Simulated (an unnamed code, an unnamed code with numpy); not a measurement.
# Sr2HN: pressure against V/V0, fitted and tested on a withheld row

System: Sr2HN, 2 Sr, 1 H and 1 N in the cell, space group R-3m. Cell as run: a = 6.611, b = 6.611, c = 6.611 Å, angles 33.1, 33.1, 33.1°, 4 atoms. From the study “Sr2HN: band edges against volume”.

Method: DFT PBEsol, scalar-relativistic, plane waves, PAW (unnamed code). Settings shared by all rows: cutoff 420 eV, 9×9×9 k-mesh. A parabola through the 4 points from -2.2 to 3.0 GPa with the conduction minimum at L gives a gap of 1.75 eV and a slope of -18 meV/GPa at zero pressure. Semilocal functionals usually give gaps that are too small, and light masses that are too light along with them. Spin–orbit coupling is left out, which can shift and split bands of the heavier elements.

Computed values, one withheld:

| V/V0 | pressure (GPa) |
| --- | --- |
| 0.85 | 9.42 |
| 0.9 | 5.51 |
| 0.94 | 2.98 |
| 0.97 | 1.39 |
| 1.03 | ? |
| 1.06 | -2.22 |

Choose a law, fit it, and give the withheld pressure (V/V0 = 1.03).

**Law.** The bulk modulus is B = −dP/d ln V, and it changes with volume, so the pressure is fitted as a parabola in u = ln(V/0.97). In symbols, P = c0 + c1 u + c2 u², with pressure in GPa.

**Fit.** Least squares on 5 rows gives c0 = 1.367, c1 = -48.6202 and c2 = 93.0476.

| V/V0 | u | computed | fit | computed − fit |
| --- | --- | --- | --- | --- |
| 0.85 | -0.13206 | 9.42 | 9.410 | 0.010 |
| 0.9 | -0.074901 | 5.51 | 5.531 | -0.021 |
| 0.94 | -0.031416 | 2.98 | 2.986 | -0.006 |
| 0.97 | 0 | 1.39 | 1.367 | 0.023 |
| 1.06 | 0.088728 | -2.22 | -2.214 | -0.006 |

At V = 0.97, where u = 0, the slope gives B = −dP/d ln V = 48.6 GPa. The fit crosses zero pressure at u = 0.0298, V = 0.9994.

**Prediction.** At V/V0 = 1.03, u = 0.060018, so the law predicts -1.216 GPa. The computed value is -1.19 GPa, 0.026 above the prediction. The row lies between fitted rows, so this is an interpolation. The miss is 1.7 times the rms residual of the fit, 0.015.

Measured cost of this study's runs, whether or not they are used above (unnamed code, PBEsol, Sr2HN, 4 atoms, cutoff 420 eV), all on 4 threads of Arm Neoverse V2, shared host:

| run | k-mesh | dense mesh | runs | wall time |
| --- | --- | --- | --- | --- |
| SCF | 6×6×6 | – | 1 | 0.65 s |
| cell relaxation | 9×9×9 | – | 8 | 3.1 to 17 s each |
| SCF, dense-mesh levels and bands, from a saved state | 9×9×9 | 12×12×12 | 1 | 4.3 s |
| SCF and states at listed k-points, from a saved state | 9×9×9 | – | 17 | 1.9 to 5.6 s each |
| SCF, dense-mesh levels and bands, from a saved state | 9×9×9 | 18×18×18 | 5 | 8.7 to 11 s each |

[Hosts, paths, dates, database ids (printed as entryN), source tags and the programs' standing remarks are cut or masked in the printed files.]
